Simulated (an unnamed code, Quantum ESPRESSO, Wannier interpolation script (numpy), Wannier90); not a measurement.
# VAu4 in the unnamed code and in Quantum ESPRESSO with Wannier90, part 2 of 2

The same cell of VAu4 goes through two programs. Which numbers are robust?

unnamed code, and Quantum ESPRESSO with Wannier90; PBE, plane waves, spinors with spin–orbit coupling; Wannier interpolation.

So far. Step 4 (Sums over the zone): On the meshes from coarse to fine the spin Hall component x:yz at 300 K reads 649, 629 and 650 (hbar/e) S/cm. The last step changes it by about 3 %. Step 5 (SCF on spinors, Quantum ESPRESSO): The run ends ferromagnetic, in the typed pattern.

**7. Overlaps, projections and spin matrices**

Level of this step: PBE plane-wave DFT on spinors with spin-orbit coupling, PseudoDojo norm-conserving fully relativistic potentials; Wannier functions (Quantum ESPRESSO).

Overlaps between neighbouring points give spreads and the position operator; the spin matrices serve the spin current.

pw2wan.in reads:

```
&inputpp
  outdir = './tmp', prefix = 'w', seedname = 'w'
  write_mmn = .true., write_amn = .true., write_spn = .true., spn_formatted = .true.
/
```

On the command line:

```bash
> OMP_NUM_THREADS=1 mpirun -n 8 pw2wannier90.x -in pw2wan.in > pw2wannier90.out
```

The program printed:

```text
[excerpt: banner, timings and solver notes left out]
[banner, memory and clock lines left out]
     Reading nscf_save data
     ./tmp/w.save/
     IMPORTANT: XC functional enforced from input :
     Exchange-correlation= PBE
                           (   1   4   3   4   0   0   0)
     Any further DFT definition will be discarded
     Please, verify this is what you really want
     Reading collected, re-writing distributed wavefunctions
      Spin CASE ( non-collinear )
  Wannier mode is: standalone
  -----------------
  *** Reading nnkp
  -----------------
[...]
0.000000    0.000000    0.000000  1  1  1    1.000000
[... cut ...]
  *** Compute  A projections
  Number of local k points =       64
  AMN calculated
  ---------------
  *** Compute  M
  ---------------
  Number of local k points =       64
  MMN calculated
  ------------------
  *** Compute  Spin
  ------------------
  Number of local k points =       64
  SPIN calculated
  *** Orbital terms are not computed
  *** SHC terms are not computed
  ----------------
  *** Write bands
  ----------------
  *** Plot info is not printed
  *** Parity info is not printed
  ------------
  *** Stop pp
  ------------
     Internal routines:
     Internal routines:
```

**8. Wannier90**

The subspace is chosen for smoothness across the zone with the frozen states kept; with no localisation steps the functions are the projections of the trial orbitals on that subspace.

w.win reads:

```
num_wann = 90
num_bands = 182
exclude_bands = 1-40
dis_win_max = 58.73
dis_froz_max = 22.49
dis_num_iter = 40
dis_conv_tol = 1e-7
dis_mix_ratio = 0.8
num_iter = 0
conv_tol = 1e-6
conv_window = 4
num_print_cycles = 50
guiding_centres = true
spinors = true
spn_formatted = true
write_u_matrices = true
begin projections
f=0.000000,0.000000,0.000000:s;p;d
f=0.603416,0.204744,0.808160:s;p;d
f=0.396584,0.795256,0.191840:s;p;d
f=0.204744,0.396584,0.601327:s;p;d
f=0.795256,0.603416,0.398673:s;p;d
end projections
begin unit_cell_cart
ang
 -3.24552517 3.24552517 2.01502802
 3.24552517 -3.24552517 2.01502802
 3.24552517 3.24552517 -2.01502802
end unit_cell_cart
begin atoms_frac
V 0.00000000 0.00000000 0.00000000
Au 0.60341642 0.20474355 0.80815997
Au 0.39658358 0.79525645 0.19184003
Au 0.20474355 0.39658358 0.60132713
Au 0.79525645 0.60341642 0.39867287
end atoms_frac
mp_grid = 4 4 4
begin kpoints
 0.0000000000 0.0000000000 0.0000000000
 0.0000000000 0.0000000000 0.2500000000
 0.0000000000 0.0000000000 0.5000000000
 ... (the rest of the uniform mesh)
end kpoints
```

On the command line:

```bash
> OMP_NUM_THREADS=1 mpirun -n 8 wannier90.x w > wannier90.out
```

The program printed:

```text
[excerpt: banners, tables of k-points and intermediate centres left out]
                                    SYSTEM
                                    ------
                              Lattice Vectors (Ang)
                    a_1    -3.245525   3.245525   2.015028
                    a_2     3.245525  -3.245525   2.015028
                    a_3     3.245525   3.245525  -2.015028
                   Unit Cell Volume:      84.90066  (Ang^3)
                        Reciprocal-Space Vectors (Ang^-1)
                    b_1     0.000000   0.967977   1.559081
[...]
 All done: wannier90 exiting
```

Wannier90's subspace iteration was stopped at its cap, which is common practice; the check of the interpolation is the first test of the model.

Numbers from this step:

| Quantity | Value |
| --- | --- |
| gauge-invariant spread | 68.30 Å² |
| diagonal spread | 7.28e-4 Å² |
| off-diagonal spread | 49.95 Å² |
| total spread | 118.3 Å² |

Interpolated by postw90 (geninterp) along a path through the zone, the model misses the run's bands near the Fermi energy by 5.9 meV r.m.s. (43 meV at most).

**9. Berry-phase sums**

The same sums are made on Wannier90's model.

A script takes Wannier90's subspace and gauge as they are, with no iterations of its own, and reads the exact spin matrices. Pairs of states closer than 0.02 eV are damped in the spin and orbital sums (the key broadening serves the optics alone). Meshes are rounded to multiples of the Wannier mesh, and the results are averaged over the point group, which imposes its zeros and equalities. Vectors are given as (σ_yz, σ_zx, σ_xy). The axis is that of the majority spin, which the programs print as a positive magnetization (up less down electrons); the magnetic moment of electrons points against their spin, so papers that count along it give the other sign.

berry.in reads:

```
seed = w
model = wannier90
reduce_mesh = true
fermi_energy = 19.49440
temperature = 300
threads = 8
electrons = 49
moments = 1.896 0.000 -0.000  -0.008 -0.001 0.000  -0.008 -0.001 0.000  -0.008 0.000 0.000  -0.008 0.000 0.000
meshes = 12 12 12  24 24 24  32 32 32
outer_window = 9.69 58.73
frozen_window = 9.69 22.49
broadening = 0.2
plane = -0.5 -0.0 -0.5  1 0 0  0 0 1
plane_points = 61
node_window = 0.2
node_mesh = 10
```

On the command line:

```bash
> python berry.py berry.in
```

The program printed:

```text
Wannier interpolation of Berry-phase quantities

 bands 182, functions 90, k-points 64 (4 4 4), neighbours 12
 states in the outer window: 170 to 180; frozen: 56 to 60
 subspace: Omega_I = 68.2990 A^2 [...]; least singular value of the projections 1.75e-01; [...]; share on the trial orbitals 0.9963
 total spread 118.2524 A^2
   n      centre (A)                     spread (A^2)
   1    0.0000    0.0000    0.0000     1.9918
   2    0.0000    0.0000    0.0000     1.9918
   3    0.0000    0.0000    0.0000     2.0987
   4    0.0000    0.0000    0.0000     2.0987
   5    0.0000    0.0000    0.0000     2.0968
   6    0.0000    0.0000    0.0000     2.0968
[...]
sums are averaged over 4 operations of the point group (2 with time reversal)
 Fermi level of the model for 49 electrons at 300 K: 19.5019 eV (+8 meV from the typed one)
 model ready after 31 s

 anomalous Hall conductivity at the Fermi level (S/cm)
   mesh            T = 0: yz          zx          xy    |  T: yz          zx          xy       seconds   points summed
   12   12   12       -550.0      -374.3         0.0  |      -732.6      -259.4         0.0      12.0      1728
   24   24   24       -649.3      -316.0         0.0  |      -701.9      -200.1         0.0      22.8      4352
   32   32   32       -601.1      -239.0         0.0  |      -727.2      -227.7         0.0      53.8      9600
 mesh 12 12 12: spin Hall z:xy x:yz y:zx     473.6     641.0     711.0; orbital     793.9     232.6     896.0; Nernst   2.633   0.408   0.000
 mesh 24 24 24: spin Hall z:xy x:yz y:zx     455.5     620.0     772.2; orbital     762.4     166.1     884.7; Nernst   4.023   0.331   0.000
 mesh 32 32 32: spin Hall z:xy x:yz y:zx     495.4     642.6     756.6; orbital     778.3     181.1     889.8; Nernst   3.889   0.017   0.000
 largest part removed by the averaging on the shifted mesh 12 12 12 (noise of model and mesh): ahc 17, shc 112, ohc 108

 at the Fermi level, T = 300 K: states below 49.000, density of states 4.102 /eV a cell
 anomalous Nernst conductivity yz zx xy (A/(m K)):     3.889     0.017     0.000
 plasma energies xx yy zz (eV):    2.932    2.905    3.299
 spin moment of the model (muB):    1.977    0.000    0.000
 orbital moment about the atoms (muB):   0.0033   0.0026   0.0000
 spin Hall conductivity ((hbar/e) S/cm); rows current, columns field
   x         0.0        0.0     -194.5
             0.0        0.0      642.6
            60.0     -531.5        0.0
   y         0.0        0.0     -604.7
             0.0        0.0      391.6
           756.6     -199.7        0.0
   z      -278.7      495.4        0.0
          -518.6     -225.9        0.0
             0.0        0.0       85.3
 orbital (atom-centred) Hall conductivity ((hbar/e) S/cm); rows current, columns field
   x         0.0        0.0      135.2
             0.0        0.0      181.1
           266.9     -774.9        0.0
   y         0.0        0.0     -106.2
             0.0        0.0      241.4
           889.8       47.8        0.0
   z      -121.6      778.3        0.0
          -671.3     -198.3        0.0
             0.0        0.0     -570.1
[...]
curvature map on 61 x 61 points: largest |Omega| x y z (A^2)      158.8      485.2      132.2

 touching points of neighbouring bands within 0.2 eV: 40 found (70 s; the search isn't exhaustive)
    k (fractional)              lower band  E-EF (eV)  Chern number
  -0.2680  -0.0991  -0.3005       50       0.133       +1
   0.2229   0.0985   0.4418       50       0.124       +1
   0.2182   0.2406   0.3325       50       0.154       -1
  -0.1865  -0.0671   0.4803       49       0.089       -1
   0.0179  -0.3089  -0.4166       50       0.129       -1
   0.4181   0.4824  -0.3852       49       0.010 line or unresolved
  -0.3996  -0.4821   0.4584       51       0.200       -1
  -0.4024   0.4024   0.4018       49      -0.051       -1
  -0.1442   0.1442   0.0263       48       0.151 line or unresolved
   0.3908  -0.4242  -0.2754       49      -0.100 line or unresolved
   0.0685  -0.4081   0.2106       49      -0.118       +1
   0.3089  -0.0179   0.2924       50       0.129       -1
   0.1442  -0.1442  -0.0263       48       0.151 line or unresolved
   0.4200   0.3732  -0.3773       51       0.125 line or unresolved
   0.1347  -0.0406   0.4982       48       0.081       +1
  -0.2182  -0.2406  -0.3325       50       0.154       +1
  -0.0991  -0.2680  -0.3324       50       0.133       -1
  -0.3089   0.0179  -0.2924       50       0.129       +1
  -0.2689   0.0899   0.4036       49       0.022       -1
  -0.3513   0.1247  -0.1458       49      -0.098       -1
   0.1865   0.0671  -0.4803       49       0.089       +1
   0.4749   0.2318  -0.4215       49      -0.070       +1
   0.4176   0.4465  -0.3972       50       0.047       +1
   0.0671   0.1865   0.2267       49       0.089       -1
  -0.4388   0.1294   0.3508       49      -0.188 line or unresolved
   0.1103  -0.3519   0.3275       49      -0.097       -1
  -0.1261   0.4706  -0.0050       49      -0.197       -1
  -0.1294   0.4388   0.0414       49      -0.188 line or unresolved
   0.3319  -0.1241  -0.0526       48      -0.067 line or unresolved
  -0.2406  -0.2182  -0.2086       50       0.154       -1
   0.2318   0.4749  -0.2852       49      -0.070       -1
   0.2400   0.4637   0.1968       50       0.142       +1
   0.4243  -0.3906  -0.3089       49      -0.100 line or unresolved
  -0.4824  -0.4181  -0.4848       49       0.010 line or unresolved
  -0.3689   0.3689  -0.3201       49      -0.094 line or unresolved
   0.4465   0.4176  -0.4669       50       0.047       -1
   0.1241  -0.3319   0.1552       48      -0.067 line or unresolved
  -0.1347   0.0406  -0.4982       48       0.081       -1
   0.1294  -0.4388  -0.0414       49      -0.188 line or unresolved
   0.0430   0.2056   0.0939       48      -0.130       -1

 done after 236 s
```

Run time: 3.9 min. Hardware: 8 threads; peak memory 1.9 GiB; 14 min of CPU time.

The model follows the run's bands within 1.5 eV of the Fermi energy to 5.9 meV r.m.s. and 43 meV at worst, inside the 50 and 400 meV that were set as limits.

On the meshes from coarse to fine the Hall conductivity along the spin axis at 300 K reads -733, -702 and -727 S/cm. The last step changes it by about 3 %.

On the meshes from coarse to fine the spin Hall component x:yz at 300 K reads 641, 620 and 643 (hbar/e) S/cm. The last step changes it by about 4 %.

**10. Side by side**

Potentials: norm-conserving in the unnamed code, norm-conserving in Quantum ESPRESSO (the same PseudoDojo files). Cutoffs 910 and 966 eV, self-consistent meshes 6×6×6 and 6×6×6, smearing 0.05 and 0.05 eV.

| quantity | unnamed code | Quantum ESPRESSO |
| --- | --- | --- |
| Hall conductivity along the spin axis (S/cm) | -767 | -727 |
| spin Hall conductivity ((hbar/e) S/cm) | 650 | 643 |
| miss along the path near the Fermi energy, r.m.s. (eV) | 0.005822 | 0.0059 |

The runs together, line yz. Table of anomalous Hall conductivity, yz by shift of the Fermi energy, zero at the neutral filling:

| shift of the Fermi energy (eV) | unnamed code (S/cm) | Quantum ESPRESSO (S/cm) |
| --- | --- | --- |
| -1.50 | 445 | 430 |
| -1.35 | 376 | 367 |
| -1.20 | 243 | 245 |
| -1.05 | 136 | 140 |
| -0.95 | 159 | 167 |
| -0.80 | 273 | 261 |
| -0.65 | 156 | 31.3 |
| -0.50 | -267 | -275 |
| -0.35 | -455 | -485 |
| -0.20 | -288 | -294 |
| -0.05 | -700 | -515 |
| 0.00 | -767 | -727 |
| 0.05 | -1095 | -1075 |
| 0.20 | -689 | -676 |
| 0.35 | -397 | -450 |
| 0.50 | -267 | -257 |
| 0.65 | 39.9 | -22.7 |
| 0.80 | 152 | 161 |
| 0.95 | 463 | 412 |
| 1.05 | 359 | 408 |
| 1.20 | 322 | 376 |
| 1.35 | 645 | 681 |
| 1.50 | 146 | 213 |

**11. By hand**

The volume an atom is 16.98 Å³, and its cube root, d = 2.57 Å, serves as a length scale. One conductance quantum over that length gives (e²/h)/d = 3.874×10⁻⁵ S / 2.57×10⁻⁸ cm = 1507 S/cm. The computed -727 S/cm is -0.48 of that. For a sample with a resistivity of 50 μΩ cm (σ = 2×10⁴ S/cm, a value assumed for the example) the Hall angle would be -727/20000 = -3.6 %.

**12. What came out**

```
Hall conductivity along the spin axis, unnamed          : -767 S/cm
Hall conductivity along the spin axis, Quantum ESPRESSO : -727 S/cm
spin Hall conductivity, unnamed                         : 650 (hbar/e) S/cm
spin Hall conductivity, Quantum ESPRESSO                : 643 (hbar/e) S/cm
```

In words: The Hall conductivities, -767 and -727, differ by 5.2 % of the larger, which lies inside the last mesh step of the sums (102), so no difference between the programs is shown. The spin Hall conductivities, 650 and 643, differ by 1.1 % of the larger, which lies inside the last mesh step of the sums (23), so no difference between the programs is shown. A shift of the Fermi energy by ±0.1 eV moves the largest component of the unnamed-code model between -1389 and -608 S/cm, so doping, disorder or another functional can change it much. Leaving out the off-diagonal position elements (the tight-binding limit) moves the Hall vector by 0.61 %. Over the scan the two curves (yz) lie furthest apart at a shift of -0.10 eV (-608 against -263), which is 25 % of the larger curve's peak. Both models are summed by one script on like meshes, so this tests the states and the Wannier functions, not the sum. The spin operators differ too: projected for the unnamed code, exact for Quantum ESPRESSO. postw90, at 0 K, on coarse meshes and at the typed Fermi energy, gives a Hall vector of (-615, -91, 2) S/cm on 12×12×12; sums at 0 K on such meshes scatter, so these are rough checks. The self-consistent runs give net moments of 1.96 and 1.97 μB a cell. In the results only the spin Hall component with the spin along the moments is given; where spin–orbit splittings are small, it also hangs on the damping of close pairs (0.02 eV here). Only the intrinsic part is computed; wherever there are carriers, scattering adds side-jump and skew parts of either sign. The typed magnetic state was kept; it was not shown to be the lowest, and a real sample may order otherwise. The cell comes from a database of computed structures and need not be a phase that has been made.

[Logs and program files are shortened in this print: banners, set-up blocks, solver, clock and traceback lines can be left out without a mark of their own.]

[Logs are printed without paths, hosts, clocks, repeated set-up lines and the standing remarks that a program may print on its own settings, such as how far it seeks lower states.]

[Hosts, paths, dates, database ids (printed as entryN), source tags and the programs' standing remarks are cut or masked in the printed files.]

[Where a cell is said to come from a database of computed structures, the database is the Materials Project.]

[Lattice constants of own cells that a recipe calls measured were typed without a cited source.]

[This study's Quantum ESPRESSO runs used version 7.5.]
